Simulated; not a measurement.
# Bands by layer and vacuum level of the (111) face of PbO2 (18-atom slab), part 2 of 2

Wanted: the bands by layer, the work function or ionisation potential, and valence spectra of the (111) face of PbO2 (18-atom slab). Spin–orbit coupling is left out of the bands unless a step names it.

DFT, LDA, plane-wave PAW, default files, scalar-relativistic.

So far, work function, upper face (eV): step 3 (relaxing the atoms) 7.04.

### 4. Bands by layer (continued)

Peaks of A(k,E) at the labelled points: for each region the eleven nearest the zero at most, each over 6 % of that point's highest, and the highest may be left out; weight and spread sum the levels within three half widths or 0.3 eV, so near peaks share levels. Peaks of the spectral function, the first 40 of 96 rows:

```
point  weight on  E (eV)  A (1/eV)  weight near the peak  rms spread of levels (eV)
    K      total   -3.48     10.24                     3                      0.044
    K      total   -2.84     10.68                     3                      0.039
    K      total    -2.3     9.875                     4                      0.159
    K      total   -1.88     9.756                     3                      0.061
    K      total   -0.66     15.82                     7                      0.095
    K      total   -0.52     16.53                    10                      0.148
    K      total   -0.48     16.53                    10                      0.148
    K      total    -0.3     14.76                     9                      0.152
    K      total   -0.14     11.09                     5                      0.094
    K      total    2.18     14.14                     4                      0.031
    K      total    2.62     8.396                     2                      0.007
    K        top   -4.56     0.878                 0.477                      0.135
    K        top   -4.28     1.358                 0.702                      0.183
    K        top    -4.1     1.132                 0.513                      0.101
    K        top   -3.52     1.716                 0.549                      0.047
    K        top   -2.86     2.079                 0.612                      0.041
    K        top    -2.3     1.878                 0.689                      0.135
    K        top   -1.88     1.829                 0.499                      0.051
    K        top   -0.46       3.2                 1.284                      0.122
    K        top   -0.12     3.408                 0.981                      0.067
    K        top    2.14     3.723                 0.942                      0.006
    K        top    2.62     0.508                 0.101                      0.007
    K     middle    -4.3     1.259                 1.535                      0.175
    K     middle    -4.1     1.163                 0.394                      0.101
    K     middle   -3.48     2.947                 0.867                      0.044
    K     middle   -2.86     2.261                 0.661                      0.041
    K     middle    -2.3     1.651                 0.835                      0.177
    K     middle   -1.98     2.098                 0.774                      0.064
    K     middle   -1.88     2.192                 0.774                      0.064
    K     middle   -0.68     5.765                 1.657                       0.06
    K     middle   -0.32     3.812                 1.385                      0.106
    K     middle     2.2     5.553                 1.414                      0.006
    K     middle    2.62     0.569                  0.09                      0.007
    Γ      total   -2.58     13.55                     8                      0.182
    Γ      total    -2.4      13.1                     7                      0.165
    Γ      total   -2.14     12.29                     5                      0.128
    Γ      total   -1.48     26.53                    14                      0.131
    Γ      total   -1.24     20.78                    10                      0.105
    Γ      total    -0.9     6.876                     3                      0.122
    Γ      total   -0.74     6.869                     3                      0.122
```

The DOS has structure finer than the step of the table below, so its rows give means over 1 eV, whole bins alone (the curve runs from -20.4 to 6.67 eV). Peaks (eV: height): total -17.6: 21.8, -15.3: 103, -0.5: 25.9; O 2p -2.9: 12.2, -0.5: 25.1, 2.1: 5.51; Pb 6s -17.8: 0.871, -8.1: 3.26, 2.1: 3.47, 2.6: 3.67; Pb 6p -17.5: 2.06, -3.0: 2.22, 5.8: 3.27, 6.4: 5.19; O 2s -17.6: 12.8, -16.7: 6.63, -14.0: 6.01.

DOS against E, zero at the Fermi level; means over each step; values in states/eV/cell:

```
E (eV)   total     O 2p   Pb 6s    Pb 6p    O 2s    Pb 5d
   -19   0.120   5.8e-4  0.0276   0.0110  0.0800   7.4e-4
   -18    9.83   0.0692   0.586    0.999    5.93     2.22
   -17    12.9   0.0895   0.114     1.25    7.56     3.89
   -16    9.81    0.198  0.0158   0.0746   0.610     8.91
   -15    38.9    0.454  0.0559    0.290    1.34     36.8
   -14    11.6    0.111   0.112    0.256    4.12     6.99
   -13   0.759  0.00304  9.7e-4  0.00886   0.322    0.422
   -12       0        0       0        0       0        0
   -11       0        0       0        0       0        0
   -10       0        0       0        0       0        0
    -9  0.0662   0.0286  0.0364   4.8e-5  4.8e-4   6.5e-4
    -8    4.82     2.03    2.61  0.00771   0.142   0.0288
    -7    4.21     1.66    2.17   0.0106   0.349   0.0134
    -6    1.75    0.677   0.855  0.00557   0.203  0.00267
    -5    3.53     2.36   0.354    0.621   0.131   0.0317
    -4    9.81     7.38   0.164     1.76   0.281    0.111
    -3    12.7     10.2  0.0995     1.84   0.342    0.131
    -2    8.07     6.94  0.0465    0.702   0.177    0.104
    -1    18.3     17.4  0.0491    0.287  0.0913    0.245
     0    9.33     8.93   0.127   0.0776  0.0397   0.0772
     1    1.77     1.08   0.512   0.0707  0.0762  0.00390
     2    7.52     4.39    2.76   0.0926  0.0920   0.0127
     3    2.10     1.21   0.825  0.00726  0.0186  0.00188
     4       0        0       0        0       0        0
     5   0.261   0.0137  0.0131    0.180  0.0330   1.2e-4
     6    5.16    0.496   0.186     3.50   0.519  0.00467
```

Sums over each group's atoms; a table of it gives point samples, which can step over narrow peaks. Table of DOS of the group by E, zero at the Fermi level; 7 of 14 lines; values in states/eV:

```
E (eV)  other layers: O 2p  middle: O 2p  other layers: Pb 6s  layer 1: O 2p  layer 3: O 2p  other layers: Pb 6p  other layers: O 2s
   -20                   0             0                    0              0              0                    0                   0
   -18              0.0610        0.0115                0.652        0.00417        0.00640                0.813                3.83
   -16             0.00838       0.00234              0.00261         8.1e-4        0.00211              0.00510               0.141
   -14               0.110        0.0210                0.166        0.00863         0.0153                0.263                4.08
   -12                   0             0                    0              0              0                    0                   0
   -10                   0             0                    0              0              0                    0                   0
    -8                1.62         0.315                 2.46         0.0809          0.185              0.00724              0.0850
    -6               0.524         0.112                0.767         0.0585         0.0865              0.00505               0.158
    -4                4.68          1.39                0.182          0.310          0.770                 1.48               0.212
    -2                3.80          1.33               0.0286          0.526          0.339                0.504               0.126
     0                3.33         0.542               0.0573          0.575          0.406               0.0254              0.0152
     2                2.86          1.22                 2.59          0.851          0.418               0.0626              0.0439
     4                   0             0                    0              0              0                    0                   0
     6               0.286        0.0385                0.109         0.0399         0.0406                 2.11               0.311
```

Simulated valence spectra by photon energy, shown to 13 eV, since a deeper line would dwarf them at some energies; the 100 % can be that line's tail at the edge; this run's widths, added to any smearing of the DOS itself: Gaussian 0.15 eV, Lorentzian 0.2 eV plus 0.05 an eV of depth. The intensity by binding energy, zero at the Fermi level; values in % of the maximum within 13 eV:

```
binding energy (eV)  21.2 eV  100 eV  1486.7 eV  2150 eV  5414.7 eV
               -1.0     2.32    2.51       2.21     2.07       2.04
               -0.5     4.89    5.09       2.96     2.65       2.53
                0.0     30.7    31.0       9.09     7.12       5.82
                0.5     99.2    99.2       25.5     19.1       14.6
                1.0     75.8    74.2       24.3     19.3       16.2
                1.5     48.1    46.7       18.9     15.8       14.4
                2.0     33.9    32.6       15.3     13.1       13.1
                2.5     41.3    39.4       19.3     16.8       17.7
                3.0     50.1    47.3       23.8     20.9       22.7
                3.5     44.0    41.7       23.1     20.6       22.9
                4.0     34.5    31.9       20.3     18.5       21.4
                4.5     25.6    22.9       17.1     15.9       19.1
                5.0     11.7    11.0       12.0     11.5       14.3
                5.5     5.71    6.31       10.7     10.5       13.4
                6.0     5.65    6.61       13.0     12.9       17.2
                6.5     7.02    8.15       16.9     16.8       23.4
                7.0     8.66    9.79       20.6     20.7       29.6
                7.5     9.64    10.5       22.5     22.9       33.5
                8.0     8.89    9.39       21.8     22.4       32.7
                8.5     4.61    5.48       15.8     16.2       21.6
                9.0     1.66    3.11       12.5     12.6       14.3
                9.5    0.899    2.72       13.1     13.2       14.0
               10.0    0.606    2.84       15.1     15.2       15.7
               10.5    0.452    3.22       18.3     18.3       18.7
               11.0    0.357    3.88       22.8     22.9       23.3
               11.5        -    4.93       29.8     29.9       30.2
               12.0        -    6.70       41.0     41.1       41.4
               12.5        -    9.99       61.4     61.6       61.8
```

Maxima picked by a test of local sharpness, so broad peaks and shoulders can be missing; peaks within 0.45 eV of a curve's cut are left out. Valence peaks, by row:

```
photon energy (eV)  binding energy (eV)  height (% of the maximum within 13 eV)  main shell  its share (%)
              21.2                  7.6                                   9.703        O 2p          87.16
              21.2                    3                                   50.25        O 2p          93.73
              21.2                 0.55                                     100        O 2p          99.55
               100                 15.3                                   156.7       Pb 5d          94.49
               100                    3                                   47.48        O 2p          94.01
               100                  0.5                                     100        O 2p          98.31
              1487                15.35                                    1095       Pb 5d          98.44
              1487                 7.65                                   22.65       Pb 6s          51.62
              1487                  3.1                                   23.96       Pb 5d          31.07
              1487                 0.65                                   26.22        O 2p          52.68
              2150                15.35                                    1115       Pb 5d          98.81
              2150                  7.7                                   23.15       Pb 6s           56.9
              2150                  3.1                                   21.03       Pb 5d          36.23
              2150                  0.7                                      20       Pb 5d          54.29
              5415                15.35                                    1135       Pb 5d          99.12
              5415                  7.7                                   34.01       Pb 6s          73.28
              5415                 3.35                                   23.17       Pb 6p          47.35
              5415                    1                                   16.17       Pb 5d          70.59
```

The planar mean, electrostatic potential oscillates, so the rows of the table below give means over windows of 1.44 Å about each position, cut where the curve ends. Its maxima inside the range that stand out by 2 % of the span (Å: eV): 8.1: -7.65, 9.5: 3.46, 11.1: -7.92, 12.6: 3.46, 14.0: -7.70, 15.6: 4.17, 17.2: -7.70, 18.6: 3.46, 20.1: -7.92, 21.6: 3.46, 23.1: -7.65. Its minima: 7.6: -9.24, 8.5: -9.48, 10.7: -9.57, 11.4: -9.34, 13.6: -9.19, 14.4: -9.21, 16.7: -9.21, 17.6: -9.19, 19.8: -9.34, 20.5: -9.57, 22.6: -9.48, 23.5: -9.24.

From the Fermi level. The planar mean, electrostatic potential by z; means over each step:

z (Å), planar mean, electrostatic potential (eV) and a bar from the least value:
```
     0.72       7.04 ##############################
     2.16       7.04 ##############################
     3.60       7.04 ##############################
     5.04       7.01 ##############################
     6.48       4.36 #########################
     7.92      -8.19 
     9.36      -1.03 ##############
    10.80      -8.09 
    12.24      -1.39 #############
    13.68      -7.42 ##
    15.12      -1.69 #############
    16.56      -5.87 #####
    18.00      -3.80 #########
    19.44      -5.16 ######
    20.88      -4.51 #######
    22.32      -4.66 #######
    23.76      -4.68 #######
    25.20       6.54 #############################
    26.64       7.03 ##############################
    28.08       7.04 ##############################
    29.52       7.04 ##############################
    30.96       7.04 ##############################
```

The intensity has structure finer than the step of the table below, so its rows give means over 1 eV, whole bins alone (the curve runs from -20.4 to 1.38 eV). Peaks (eV: height): O K -3.0: 48.6, -0.5: 99.7; O K, E along x -3.0: 51.1, -0.6: 92.9; O K, E along y -3.0: 51.1, -0.6: 92.9; O K, E along z -0.5: 114.

Shapes are the site's partial DOS without matrix elements, which overweights lines from ligand s bands. Intensity against emission energy less the core level's binding energy, zero at the Fermi level; means over each step; values in % of the unpolarised maximum:

```
emission energy less the core level's binding energy (eV)    O K  O K, E along x  O K, E along y  O K, E along z
                                                      -19  0.155           0.147           0.147           0.171
                                                      -18  0.358           0.330           0.330           0.415
                                                      -17  0.550           0.522           0.522           0.606
                                                      -16   1.15            1.15            1.15            1.16
                                                      -15   1.48            1.49            1.49            1.47
                                                      -14  0.704           0.700           0.700           0.713
                                                      -13  0.339           0.335           0.335           0.349
                                                      -12  0.279           0.277           0.277           0.282
                                                      -11  0.346           0.344           0.344           0.350
                                                      -10  0.566           0.560           0.560           0.579
                                                       -9   1.89            1.83            1.83            1.99
                                                       -8   7.69            7.51            7.51            8.06
                                                       -7   7.69            7.69            7.69            7.69
                                                       -6   5.22            5.26            5.26            5.14
                                                       -5   13.1            13.5            13.5            12.3
                                                       -4   33.6            33.8            33.8            33.3
                                                       -3   45.5            47.4            47.4            41.8
                                                       -2   37.6            38.5            38.5            35.8
                                                       -1   77.5            76.2            76.2            80.2
                                                        0   41.6            38.2            38.2            47.9
```

Table of broadened DOS, unweighted empty DOS by E, zero at the Fermi level; read off at these points:

E (eV), broadened DOS, unweighted empty DOS (states/eV/cell) and a bar:
```
    -0.93       0.00 
    -0.72       0.00 
    -0.53       0.02 
    -0.33       0.16 #
    -0.12       0.57 ##
    -0.03       0.82 ###
     0.17       1.09 ####
     0.38       1.00 ####
     0.57       1.00 ####
     0.78       1.24 ####
     0.97       1.55 ######
     1.18       2.14 ########
     1.38       3.31 ############
     1.57       4.98 ##################
     1.68       5.91 #####################
     1.88       7.60 ###########################
     2.08       8.32 ##############################
     2.27       8.15 #############################
     2.48       7.37 ###########################
     2.67       5.23 ###################
     2.88       2.35 ########
     3.08       0.60 ##
     3.27       0.08 
     3.48       0.01 
     3.58       0.00 
     3.77       0.00 
     3.98       0.00 
     4.17       0.00 
     4.38       0.00 
     4.58       0.00 
     4.78       0.01 
     4.97       0.09 
     5.17       0.45 ##
     5.28       0.83 ###
     5.47       2.06 #######
     5.67       3.41 ############
     5.88       4.35 ################
     6.08       5.31 ###################
```

Recipe: projected DOS times atomic cross section and asymmetry factor (linear light, 54.7° from the polarisation), occupied states only, Fermi edge at 77 K, a Lorentzian width of 0.2 eV growing by 0.05 eV per eV of binding energy, and a resolution of 0.15 eV. Each atom is damped by exp[−depth/(λ cos θ)], θ = 0° from the normal, λ from the universal curve. Curves are cut 10 eV under the photon energy, above any shell that the free atom's threshold puts out of reach, or at the lower edge of the window: 11.2 eV at 21.2 eV, 20.4 eV at 100 eV, 20.4 eV at 1486.7 eV, 20.4 eV at 2150 eV and 20.4 eV at 5414.7 eV. Matrix elements of the solid and inelastic losses aren't modelled, nor non-dipole terms, which matter above 3 keV.

Share of each shell in the spectrum's area (%), by photon energy:

```
shell  21.2 eV  100 eV  1486.7 eV  2150 eV  5414.7 eV
 O 2s      0.0    13.2        8.2      6.3        4.0
 O 2p     95.6    38.5        1.5      0.8        0.2
Pb 6s      1.2     0.2        1.4      1.6        3.0
Pb 6p      3.2     0.3        0.9      1.1        1.8
Pb 5d      0.0    47.8       87.9     90.3       90.9
```

Regions along c: top from 21.6 to 27.8 Å, middle from 13.4 to 17.8 Å.

States with weight above 0.08 nearest the zero at K of the zone, within the window kept, -8.0 to 2.6 eV (levels that the program groups as degenerate share a row):

```
E (eV)  weight, total  weight, top  weight, middle
 -2.00           1.00         0.10            0.36
 -1.87           2.00         0.40            0.41
 -0.68           1.00         0.04            0.32
 -0.68           2.00         0.21            0.99
 -0.54           2.00         0.23            0.29
 -0.46           1.00         0.31            0.04
 -0.45           1.00         0.28            0.01
 -0.35           1.00         0.00            0.49
 -0.28           2.00         0.21            0.52
 -0.12           2.00         0.77            0.04
```

States with weight above 0.08 nearest the zero at Γ of the zone, within the window kept, -8.0 to 2.6 eV (levels that the program groups as degenerate share a row):

```
E (eV)  weight, total  weight, top  weight, middle
 -1.48           2.00         0.13            0.96
 -1.43           2.00         0.28            0.11
 -1.37           2.00         0.24            0.86
 -1.24           2.00         0.20            0.23
 -1.21           2.00         0.13            0.49
 -0.91           1.00         0.23            0.18
 -0.74           1.00         0.47            0.01
 -0.61           1.00         0.36            0.12
  0.24           1.00         0.17            0.22
  1.32           1.00         0.15            0.40
```

The largest force component on a free atom is 0.022 eV/Å, so the atoms are at rest for these settings too. At the Fermi level the DOS is 4.58 states/eV a cell, and on the broadened curves O 2p holds 96 % of the total there.

### 5. Summary of results

```
work function : 7.04 eV
```

What this shows: The Fermi level of the (111) face of PbO2 (18-atom slab) lies 7.04 eV below the vacuum. Only the strongest levels a point were stored, too few to count surface states. At 21.2 eV the valence spectrum has its highest listed peaks within 10.8 eV at 0.6 eV (O 2p) and 3.0 eV (O 2p). At 1486.7 eV the valence spectrum has its highest listed peak within 13 eV at 0.7 eV (O 2p), and the deeper Pb 5d line at 15.3 eV is higher still (without the spin–orbit splitting that a measurement shows). The shell named is the one with most of the intensity, cross sections included, not always the one with most states there. The structure comes from a computed Materials Project entry, not from a measurement. Semilocal functionals put filled localised shells such as Pb 5d too near the top of the filled states. Spin–orbit coupling is left out, which matters for the heavy atoms here.

Wall times of the underlying runs (LDA, PbO2, cutoff 420 eV), all on 4 threads of Arm Neoverse V1, shared host:

| run | atoms | k-mesh | dense mesh | wall time |
| --- | --- | --- | --- | --- |
| SCF and DOS | 3 | 12×12×12 | 18×18×18 | 3.6 s |
| relaxation of atoms | 18 | 12×12×1 | – | 59 s |
| SCF, states at listed k-points and DOS | 18 | 12×12×1 | – | 45 s |

[Logs are printed without paths, hosts, clocks, repeated set-up lines and the standing remarks that a program may print on its own settings, such as how far it seeks lower states.]

[Hosts, paths, dates, database ids (printed as entryN), source tags and the programs' standing remarks are cut or masked in the printed files.]

[Maps of the electrostatic potential energy from the program leave out the sawtooth potential of an applied field or a dipole correction, so their vacuum need not be flat; work functions include it.]
